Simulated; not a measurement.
**Bi_In (−1) in a 80-atom cell of In2O3 (R-3c)**

One charge state (−1) of a substitutional impurity in In2O3 (R-3c), run in a cell of 80 host atoms with 1 In taken out and 1 Bi put in.

Program: an electronic-structure code. Level of theory: plane-wave PAW DFT, r2SCAN; relaxation and single points of a defect supercell at fixed charge in a uniform background. Results are calculated unless marked as measured.

## (1) The starting structure

The cell holds 80 atoms: 31 In, 1 Bi and 48 O. Its edges and angles: a = 11.607 Å, b = 11.607 Å, c = 11.607 Å, α = 56.7°, β = 56.7°, γ = 56.7°. It derives from In2O3 (space group R-3c). Nearest the centre at fractional (0.429, 0.429, 0.429): Bi2 at 0.00 Å, O50 at 2.13 Å, O28 at 2.13 Å, O19 at 2.13 Å, O27 at 2.26 Å, O16 at 2.26 Å, O45 at 2.26 Å, In1 at 3.12 Å. The cell carries charge −1.

Screening for the image-charge correction: ε∞ = (5.22, 5.22, 4.98), ε0 = (12.14, 12.14, 15.15), computed on the host (DFPT, PBEsol, on the r2SCAN cell), and a cell off the functional's own equilibrium shifts the ionic part.

The cell's shortest repeat is 11.0 Å.

Spin is on, and the cell's moment is fixed at 1 μB.

## (2) Relaxation, r2SCAN

Each atom starts 0.05 Å or so off its site in a random direction: a symmetric start keeps its symmetry, and would miss off-centre moves and Jahn–Teller distortions. Forces are taken at one point at (¼, ¼, ¼). The cell holds 1 electron more than the neutral one, with a uniform background that keeps it neutral on the whole. The electron count is odd, so at least one spin is unpaired; this run locks the moment at 1 μB.

Contents of qm1_M1.relax/input.yaml:

```yaml
crystal:
  lattice:
    - [5.50869548, 3.18044685, 9.70899349]
    - [-5.50869548, 3.18044685, 9.70899349]
    - [0.0, -6.36089361, 9.70899352]
  atoms:
    - { symbol: In, position: [0.32146711, 0.32146711, 0.32146711] }
    - { symbol: Bi, position: [0.42853289, 0.42853289, 0.42853289] }
    - { symbol: In, position: [0.17853289, 0.17853289, 0.17853289] }
    - { symbol: In, position: [0.07146711, 0.07146711, 0.07146711] }
    - { symbol: O, position: [0.02329444, 0.375, 0.22670556] }
    - { symbol: O, position: [0.375, 0.22670556, 0.02329444] }
    - { symbol: O, position: [0.22670556, 0.02329444, 0.375] }
    - { symbol: O, position: [0.47670556, 0.125, 0.27329444] }
    - { symbol: O, position: [0.27329444, 0.47670556, 0.125] }
    - { symbol: O, position: [0.125, 0.27329444, 0.47670556] }
    - { symbol: In, position: [0.32146711, 0.32146711, 0.82146711] }
    - { symbol: In, position: [0.42853289, 0.42853289, 0.92853289] }
    - { symbol: In, position: [0.17853289, 0.17853289, 0.67853289] }
    - { symbol: In, position: [0.07146711, 0.07146711, 0.57146711] }
    - { symbol: O, position: [0.02329444, 0.375, 0.72670556] }
    - { symbol: O, position: [0.375, 0.22670556, 0.52329444] }
    - { symbol: O, position: [0.22670556, 0.02329444, 0.875] }
    - { symbol: O, position: [0.47670556, 0.125, 0.77329444] }
    - { symbol: O, position: [0.27329444, 0.47670556, 0.625] }
    - { symbol: O, position: [0.125, 0.27329444, 0.97670556] }
    - { symbol: In, position: [0.32146711, 0.82146711, 0.32146711] }
    - { symbol: In, position: [0.42853289, 0.92853289, 0.42853289] }
    - { symbol: In, position: [0.17853289, 0.67853289, 0.17853289] }
    - { symbol: In, position: [0.07146711, 0.57146711, 0.07146711] }
    - { symbol: O, position: [0.02329444, 0.875, 0.22670556] }
    - { symbol: O, position: [0.375, 0.72670556, 0.02329444] }
    - { symbol: O, position: [0.22670556, 0.52329444, 0.375] }
    - { symbol: O, position: [0.47670556, 0.625, 0.27329444] }
    - { symbol: O, position: [0.27329444, 0.97670556, 0.125] }
    - { symbol: O, position: [0.125, 0.77329444, 0.47670556] }
    - { symbol: In, position: [0.32146711, 0.82146711, 0.82146711] }
    - { symbol: In, position: [0.42853289, 0.92853289, 0.92853289] }
    - { symbol: In, position: [0.17853289, 0.67853289, 0.67853289] }
    - { symbol: In, position: [0.07146711, 0.57146711, 0.57146711] }
    - { symbol: O, position: [0.02329444, 0.875, 0.72670556] }
    - { symbol: O, position: [0.375, 0.72670556, 0.52329444] }
    - { symbol: O, position: [0.22670556, 0.52329444, 0.875] }
    - { symbol: O, position: [0.47670556, 0.625, 0.77329444] }
    - { symbol: O, position: [0.27329444, 0.97670556, 0.625] }
    - { symbol: O, position: [0.125, 0.77329444, 0.97670556] }
    - { symbol: In, position: [0.82146711, 0.32146711, 0.32146711] }
    - { symbol: In, position: [0.92853289, 0.42853289, 0.42853289] }
    - { symbol: In, position: [0.67853289, 0.17853289, 0.17853289] }
    - { symbol: In, position: [0.57146711, 0.07146711, 0.07146711] }
    - { symbol: O, position: [0.52329444, 0.375, 0.22670556] }
    - { symbol: O, position: [0.875, 0.22670556, 0.02329444] }
    - { symbol: O, position: [0.72670556, 0.02329444, 0.375] }
    - { symbol: O, position: [0.97670556, 0.125, 0.27329444] }
    - { symbol: O, position: [0.77329444, 0.47670556, 0.125] }
    - { symbol: O, position: [0.625, 0.27329444, 0.47670556] }
    - { symbol: In, position: [0.82146711, 0.32146711, 0.82146711] }
    - { symbol: In, position: [0.92853289, 0.42853289, 0.92853289] }
    - { symbol: In, position: [0.67853289, 0.17853289, 0.67853289] }
    - { symbol: In, position: [0.57146711, 0.07146711, 0.57146711] }
    - { symbol: O, position: [0.52329444, 0.375, 0.72670556] }
    - { symbol: O, position: [0.875, 0.22670556, 0.52329444] }
    - { symbol: O, position: [0.72670556, 0.02329444, 0.875] }
    - { symbol: O, position: [0.97670556, 0.125, 0.77329444] }
    - { symbol: O, position: [0.77329444, 0.47670556, 0.625] }
    - { symbol: O, position: [0.625, 0.27329444, 0.97670556] }
    - { symbol: In, position: [0.82146711, 0.82146711, 0.32146711] }
    - { symbol: In, position: [0.92853289, 0.92853289, 0.42853289] }
    - { symbol: In, position: [0.67853289, 0.67853289, 0.17853289] }
    - { symbol: In, position: [0.57146711, 0.57146711, 0.07146711] }
    - { symbol: O, position: [0.52329444, 0.875, 0.22670556] }
    - { symbol: O, position: [0.875, 0.72670556, 0.02329444] }
    - { symbol: O, position: [0.72670556, 0.52329444, 0.375] }
    - { symbol: O, position: [0.97670556, 0.625, 0.27329444] }
    - { symbol: O, position: [0.77329444, 0.97670556, 0.125] }
    - { symbol: O, position: [0.625, 0.77329444, 0.47670556] }
    - { symbol: In, position: [0.82146711, 0.82146711, 0.82146711] }
    - { symbol: In, position: [0.92853289, 0.92853289, 0.92853289] }
    - { symbol: In, position: [0.67853289, 0.67853289, 0.67853289] }
    - { symbol: In, position: [0.57146711, 0.57146711, 0.57146711] }
    - { symbol: O, position: [0.52329444, 0.875, 0.72670556] }
    - { symbol: O, position: [0.875, 0.72670556, 0.52329444] }
    - { symbol: O, position: [0.72670556, 0.52329444, 0.875] }
    - { symbol: O, position: [0.97670556, 0.625, 0.77329444] }
    - { symbol: O, position: [0.77329444, 0.97670556, 0.625] }
    - { symbol: O, position: [0.625, 0.77329444, 0.97670556] }
  host:
    repeats: [2, 2, 2]
    atoms:
      - { symbol: In, position: [0.64293421, 0.64293421, 0.64293421] }
      - { symbol: In, position: [0.85706579, 0.85706579, 0.85706579] }
      # ... 8 more atoms of the perfect host
total_charge: -1
basis:
  ecutwfc: 500
  xc_grid: 2
hamiltonian:
  xc: r2scan
  pseudopotentials: { kind: paw, paw: { folder: soft_1 } }
kpoints:
  mp_grid: { grid: [1, 1, 1], shift: [0.25, 0.25, 0.25] }
magnetization:
  spin_polarized: true
  initial_magnetization: 1
  spin_locking: { lock_magnetization: hard }
scf:
  occupations: { method: fixed }
  max_iter: 60
output:
  forces: true
  charged_corrections:
    epsilon: [5.22, 5.22, 4.98]
    static_epsilon: [12.14, 12.14, 15.15]
    defect_position: [0.428533, 0.428533, 0.428533]
relax:
  f_tol: 0.02
  max_steps: 80
  random_displacement: { amplitude: 0.05, seed: 1092 }
checkpoint:
  write: "../qm1_M1.relax.run"
  compress: false
  write_wavefunctions: true
  write_every: 100000
```

Launch:

```console
$ dft run input.yaml --threads 4 --pin off --max-ram 15073MiB --backend cpu --events-out ev --progress --plain --runs-dir out
```

Numbers of over 12 decimals in the logs are rounded to 6 here.

The program printed:

```text
[... repeated set-up lines and file paths are left out, and long positions are rounded to six places ...]
Warning: This run holds its total moment fixed (magnetization.spin_locking.lock_magnetization: hard) and mixes its density by anderson or broyden (scf.mixing.algorithm, typed or taken by auto). [...]
Engine: dft, aarch64-unknown-linux-gnu
Pseudopotentials: kind: paw
Pseudopotential: In, paw, valence charge 13, recommended cutoff 500 eV (meta_gga), soft_1/In.paw
Pseudopotential: Bi, paw, valence charge 15, recommended cutoff 500 eV (meta_gga), soft_1/Bi.paw
Pseudopotential: O, paw, valence charge 6, recommended cutoff 500 eV (meta_gga), soft_1/O.paw
Functional definition: r2SCAN
  parameter k0 = 0.174
  parameter k1 = 0.065
  parameter a1 = 4.9479
  exchange = r2scan_x(k0 = k0, k1 = k1, a1 = a1)
  correlation = r2scan_c
Crystal: 80 atoms, lattice volume = 1020.616 Å³
Basis set: ecut = 500 eV, 25859 PW (Γ), exchange–correlation on 180×180×180 points (8 copies of the dense FFT grid, shifted against one another)
Bands: 434, of which v1, the nominal top of the filled ones, is band 354 counted from 1 (353 counted from 0)
Symmetry: 1 space group operations
k-points: 1
Non-local potential: In, projectors of the file, l = 0: 2, l = 1: 2, l = 2: 2, l = 3: 1
Non-local potential: Bi, projectors of the file, l = 0: 2, l = 1: 2, l = 2: 2, l = 3: 1
Non-local potential: O, projectors of the file, l = 0: 2, l = 1: 2, l = 2: 1
PAW form: soft (Blöchl's): semilocal exchange-correlation on the pseudo side does not see the compensation charge
PAW frozen core: In, regenerated for the run's functional (the file was generated under x = pbe(κ = 0.804, μ = 0.219515), c = pbe(β = 0.066725))
PAW frozen core: Bi, regenerated for the run's functional (the file was generated under x = pbe(κ = 0.804, μ = 0.219515), c = pbe(β = 0.066725))
PAW frozen core: O, regenerated for the run's functional (the file was generated under x = pbe(κ = 0.804, μ = 0.219515), c = pbe(β = 0.066725))
PAW one-centre angular grid: In, 590 points (default); XC on 160 Gauss nodes
PAW one-centre angular grid: Bi, 590 points (default); XC on 160 Gauss nodes
PAW one-centre angular grid: O, 302 points (default); XC on 160 Gauss nodes
Initial density: superposition of atomic densities (chi_scale 0.1, normalization cell, long waves kept (reshape's long-wave potential 0.10 eV rms))
Starting moments: Σ|m| = 1 μB on 80 of 80 sites
Initial wavefunctions: pseudopotential atomic-orbital guess
Functional: x = r2scan, c = r2scan; τ floored in thin density (d = 2e-4 eV/Å³)
SCF iter   1: F=—  HF=-213683.229827 eV  |F-HF|=—  |Δ(HF+E_count)|=         —  Δρ=3.58e-2 (↑3.48e-2 ↓3.58e-2)  dr2=3.87e1  dr2_τ=9.51e-1  dr2_m=6.36e-2  M=1.000 μB ∫|m|=1.018 μB  β_m=1.20  ethr=3.10e-3  ⟨swp⟩=5.0  Hψ=2514  notcnv=0  defer=152
preconditioner: auto → Resta (q_TF=auto, 2.566 Å⁻¹)  ε∞=4.0  [insulator: Δε(μ)=0.873 eV  Ē_g=17.942 eV  n_scr=294 (ndim 8)  ℏωp=30.9 eV  f_vac=0.000  ε∞_Penn≈4.0]
spin=Collinear: Resta preconditioning applied to the charge; magnetization (m = ρ↑ − ρ↓) channel mixes plain (no charge-response kernel on spin).
SCF iter   2: F=—  HF=-213680.973998 eV  |F-HF|=—  |Δ(HF+E_count)|=    2.26e0  Δρ=2.49e-2 (↑2.49e-2 ↓2.48e-2)  dr2=1.83e1  dr2_τ=1.13e-1  dr2_m=1.02e-3  M=1.000 μB ∫|m|=1.102 μB  β_m=1.20  ethr=3.10e-3  ⟨swp⟩=2.0  Hψ=950  notcnv=0  defer=155  κ⁻¹=1.0e0(r=1)
SCF iter   3: F=—  HF=-213679.380434 eV  |F-HF|=—  |Δ(HF+E_count)|=    1.59e0  Δρ=9.58e-3 (↑9.36e-3 ↓9.58e-3)  dr2=2.25e0  dr2_τ=3.20e-2  dr2_m=2.44e-3  M=1.000 μB ∫|m|=1.157 μB  β_m=1.20  ethr=2.58e-3  ⟨swp⟩=3.5  Hψ=1422  notcnv=0  defer=156  κ⁻¹=8.7e-2(r=2)
SCF iter   4: F=—  HF=-213679.209428 eV  |F-HF|=—  |Δ(HF+E_count)|=   1.71e-1  Δρ=4.29e-3 (↑4.29e-3 ↓4.25e-3)  dr2=3.95e-1  dr2_τ=9.12e-3  dr2_m=2.73e-4  M=1.000 μB ∫|m|=1.146 μB  β_m=1.20  ethr=3.18e-4  ⟨swp⟩=3.0  Hψ=1657  notcnv=0  defer=155  κ⁻¹=1.0e-2(r=3)
SCF iter   5: F=—  HF=-213679.285450 eV  |F-HF|=—  |Δ(HF+E_count)|=   7.60e-2  Δρ=1.43e-3 (↑1.41e-3 ↓1.43e-3)  dr2=6.08e-2  dr2_τ=8.67e-4  dr2_m=3.09e-4  M=1.000 μB ∫|m|=1.137 μB  β_m=1.20  ethr=5.58e-5  ⟨swp⟩=3.5  Hψ=1427  notcnv=0  defer=157  κ⁻¹=1.0e-3(r=4)
SCF iter   6: F=—  HF=-213679.314959 eV  |F-HF|=—  |Δ(HF+E_count)|=   2.95e-2  Δρ=7.23e-4 (↑6.61e-4 ↓7.23e-4)  dr2=1.19e-2  dr2_τ=1.63e-4  dr2_m=1.36e-4  M=1.000 μB ∫|m|=1.147 μB  β_m=1.20  ethr=8.59e-6  ⟨swp⟩=2.0  Hψ=1214  notcnv=0  defer=157  κ⁻¹=3.6e-4(r=5)
SCF iter   7: F=—  HF=-213679.317801 eV  |F-HF|=—  |Δ(HF+E_count)|=   2.84e-3  Δρ=3.48e-4 (↑3.48e-4 ↓3.39e-4)  dr2=3.09e-3  dr2_τ=4.83e-5  dr2_m=2.22e-5  M=1.000 μB ∫|m|=1.144 μB  β_m=1.20  ethr=1.69e-6  ⟨swp⟩=2.5  Hψ=1214  notcnv=0  defer=157  κ⁻¹=9.2e-5(r=6)
SCF iter   8: F=—  HF=-213679.318894 eV  |F-HF|=—  |Δ(HF+E_count)|=   1.09e-3  Δρ=1.19e-4 (↑1.19e-4 ↓1.14e-4)  dr2=4.73e-4  dr2_τ=7.24e-6  dr2_m=8.46e-6  M=1.000 μB ∫|m|=1.142 μB  β_m=1.20  ethr=4.37e-7  ⟨swp⟩=2.0  Hψ=1324  notcnv=0  defer=153  κ⁻¹=1.2e-5(r=7)
SCF iter   9: F=—  HF=-213679.319071 eV  |F-HF|=—  |Δ(HF+E_count)|=   1.77e-4  Δρ=5.28e-5 (↑5.02e-5 ↓5.28e-5)  dr2=8.16e-5  dr2_τ=1.39e-6  dr2_m=1.34e-6  M=1.000 μB ∫|m|=1.143 μB  β_m=1.20  ethr=6.68e-8  ⟨swp⟩=2.0  Hψ=1418  notcnv=0  defer=157  κ⁻¹=3.3e-6(r=8)
[...]
relax step   4: F+E_penalty+E_count = -213681.55852487 eV  Δ(F+E_penalty+E_count) = -1.081e-2 eV  max|allowed force component| = 3.694e-2 eV/Å  Δτ_max = 0.0151 Å  (8 SCF iters, dr2 threshold 8.75e-7 eV, accepted)
[...]
relax step   5: F+E_penalty+E_count = -213681.55936636 eV  Δ(F+E_penalty+E_count) = -8.415e-4 eV  max|allowed force component| = 2.724e-3 eV/Å  Δτ_max = 0.0032 Å  (7 SCF iters, accepted)
NSCF: frozen V_eff on 1 k-points
the band table was solved once a step of the walk had ended and its energy, with any forces and stress, was formed, with the checks that follow a solve (3345 applications of the Hamiltonian). They found nothing against the state; [...]
iter 1 solved again at ethr=5.03e-12 eV; its pass at ethr=3.10e-3 eV (dr2=3.56e-8 eV) is discarded
SCF iter   1: F=—  HF=-213681.559366 eV  |F-HF|=—  |Δ(HF+E_count)|=         —  Δρ=1.25e-6 (↑1.25e-6 ↓1.23e-6)  dr2=3.57e-8  dr2_τ=7.77e-10  dr2_m=4.57e-10  M=1.000 μB ∫|m|=1.102 μB  β_m=1.20  ethr=5.03e-12  ⟨swp⟩=3.0  Hψ=3109  notcnv=0
SCF iter   2: F=-213681.559366 eV  HF=-213681.559366 eV  |F-HF|=3.70e-8  |Δ(HF+E_count)|=   3.67e-8  Δρ=9.38e-7 (↑9.35e-7 ↓9.38e-7)  dr2=2.21e-8  dr2_τ=3.71e-10  dr2_m=1.94e-11  M=1.000 μB ∫|m|=1.102 μB  ethr=5.03e-12  ⟨swp⟩=2.0  Hψ=1583  notcnv=0
SCF 6 converged in 2 iterations: F = -213681.559366 eV  dr2 = 2.21e-8
NSCF: frozen V_eff on 1 k-points
the band table was solved once a step of the walk had ended and its energy, with any forces and stress, was formed, with the checks that follow a solve (2377 applications of the Hamiltonian). They found nothing against the state; [...]
SCF converged after 2 iterations
Stability not checked: this state was not tested for a lower state beside it, because the mixer in use, unlike msr1, does not test its closes by its own steps (another_mixer; see scf.mixing.algorithm and scf.lower_state_search)
Magnetization: 1.0000 μB (354.0000 up, 353.0000 down)
Absolute magnetization: 1.0768 μB (∫|ρ↑−ρ↓|, with the PAW one-centre terms)
Spin contamination: 0.0004 ħ² per cell (⟨S²⟩ above its minimum at these occupations)
Per-site moments (μB) at R_I (Å): [(0.0038686, 0.875245), (0.019825, 0.937142), (0.00408289, 0.877369), [... 77 left out ...]
Free energy (F): -213681.559366 eV
Harris-Foulkes:  -213681.559366 eV  (|F-HF|=3.70e-8)
Internal energy: -213681.559366 eV  (E = F + TS)
E sigma→0 (E₀):  -213681.559366 eV
Fermi energy:    11.121446 (↑ 11.121446, ↓ 9.692430) eV
--- Per-component energies (eV) ---
  E_band       = -206.954822
  E_kinetic    = 15267.505189
  E_local      = -45210.217169  (includes V_loc(G=0)·N_el)
  E_nonlocal   = 13144.337820
  E_hartree    = 17792.128546
  E_xc         = -7595.788388
  E_vxc        = -7927.434054  (∫ρ·V_xc dr)
  E_paw        = -150058.197583  (= ΣΔE_a)
  E_vpaw       = -11575.828078  (= ΣTr[D̂ρ^β])
  E_aug_tail   = 0.009781  (compensation charges beyond the density's cutoff)
  E_vtau       = 510.415899  (kinetic-family band-sum trace: ∫τ·v_τ [+ j·A + Jᵃ·Aᵃ] dr)
  E_ewald      = -57050.611788
  E_core_change = 29.274225  (= ΣΔE_core)
  E_smearing   = -0.000000  (= −TS)
  E_closure    = -0.000000  (closes the sum)
  E_deformation_potential = -17.778486  (in the stress; not in F)
  Σ components = -213681.559366   (vs F -213681.559366, Δ=0.00e0)
--- Forces (eV/Å), atoms counted from 1 ---
  atom   1  In     0.00048111    -0.00103901     0.00230814
  atom   2  Bi    -0.00102998    -0.00107729     0.00083576
  [... 13 atoms left out ...]
  atom  16  O      0.00089136     0.00024650    -0.00231048
  [... 2 atoms left out ...]
  atom  19  O     -0.00115715     0.00089126     0.00109379
  [... 7 atoms left out ...]
  atom  27  O      0.00004230    -0.00095123    -0.00156899
  atom  28  O      0.00124721     0.00046241     0.00108613
  [... 5 atoms left out ...]
  atom  34  In    -0.00272037    -0.00043794     0.00022098
  [... 10 atoms left out ...]
  atom  45  O     -0.00048563     0.00052978    -0.00234181
  [... 4 atoms left out ...]
  atom  50  O      0.00004514    -0.00108676     0.00167660
  [... 13 atoms left out ...]
  atom  64  In     0.00095045     0.00238550     0.00053631
  [... 16 atoms left out ...]
  max |Σ_I F_I| component: 7.62e-4 eV/Å
--- Charged-cell corrections in eV (Makov–Payne, q = -1.000 e, ε = [12.140, 12.140, 15.150]) ---
  F (periodic)     = -213681.559366  (uncorrected; the corrections below are reported, never added to it)
  E_corr1          = +0.158000  (monopole, q²α_M/2ε̄L, of the cell on which ε is isotropic)
  F Makov-Payne    = -213681.401367  (F + E_corr1; no measured alignment; for a localised charge, not one spread in a band: unchecked)
  no potential alignment in this run, which stands beside a crystal: run the host's input off dft write-host-input, and read the two finished runs by dft place-levels (neither reads a slab, a wire or a sheet, whose cell leaves a vacuum)
--- Band table (eV) ---
  k-point 0 ↑: bands = ["-13.1034", "-13.1033", "-13.0385", "-12.9791", [... 426 left out ...] "19.9335", "19.9449", "19.9745", "20.0856"]
  k-point 0 ↓: bands = ["-13.0871", "-13.0871", "-13.0188", "-12.9592", [... 426 left out ...] "19.9614", "19.9728", "20.0046", "20.1156"]
--- Relaxed structure (5 steps of the walk, 5 accepted, 0 SCFs on fresh bases) ---
  F+E_penalty+E_count = -213681.55936636 eV   max|allowed force component| = 2.724e-3 eV/Å
  atoms:
    - { symbol: In, position: [0.321287, 0.320774, 0.321165] }
    - { symbol: Bi, position: [0.432824, 0.432238, 0.432662] }
    [... 13 atoms left out ...]
    - { symbol: O, position: [0.378439, 0.221940, 0.522679] }
    [... 2 atoms left out ...]
    - { symbol: O, position: [0.255435, 0.475104, 0.643834] }
    [... 7 atoms left out ...]
    - { symbol: O, position: [0.222475, 0.522264, 0.378301] }
    - { symbol: O, position: [0.475651, 0.643425, 0.255301] }
    [... 5 atoms left out ...]
    - { symbol: In, position: [0.065396, 0.572383, 0.575267] }
    [... 10 atoms left out ...]
    - { symbol: O, position: [0.522803, 0.377898, 0.222351] }
    [... 4 atoms left out ...]
    - { symbol: O, position: [0.643970, 0.254874, 0.475520] }
    [... 13 atoms left out ...]
    - { symbol: In, position: [0.572925, 0.574859, 0.065252] }
    [... 16 atoms left out ...]
```

Run time: 7.5 min. Hardware: 4 threads of Arm Neoverse V2, shared host; peak memory 6.7 GiB.

Relaxation path:

```
step  energy less that of the first step (eV)  largest force component (eV/Å)
   1                                   0.0000                          2.0690
   2                                  -1.7816                          0.7260
   3                                  -2.2286                          0.1184
   4                                  -2.2394                          0.0369
   5                                  -2.2402                          0.0027
```

The atoms that moved most (Å, from the sites as typed, ahead of the random displacement, the mean shift of all atoms taken out):

```
atom      dx      dy      dz  length
 O50   0.203   0.010  -0.011   0.204
 O28  -0.110   0.171  -0.011   0.203
 O19  -0.093  -0.181  -0.011   0.203
 Bi2   0.000   0.000   0.113   0.113
In54   0.055  -0.016  -0.018   0.060
In64  -0.014   0.056  -0.018   0.060
In34  -0.041  -0.040  -0.018   0.060
In41   0.039   0.036   0.021   0.056
```

The largest force component ends at 0.0027 eV/Å, within the tolerance of 0.02 eV/Å. The energy fell by 2.24 eV, counted from the randomly displaced start.

Neighbours of Bi2 at the end:

```
atom  distance (Å)
 O50         2.272
 O28         2.272
 O19         2.272
 O45         2.369
 O16         2.369
 O27         2.370
 In1         3.248
In64         3.339
In54         3.339
In34         3.339
```

(Continued in part 2 of 2.)

[Logs are printed without paths, hosts, clocks, repeated set-up lines and the standing remarks that a program may print on its own settings, such as how far it seeks lower states.]

[Hosts, paths, dates, database ids (printed as entryN), source tags and the programs' standing remarks are cut or masked in the printed files.]

[A defect's name tells the site on which it was built; relaxed atoms can leave that site.]

[For some hosts the program warned that the k-mesh of the response run may be too coarse for force constants and the static dielectric constant; such warnings are not shown here.]
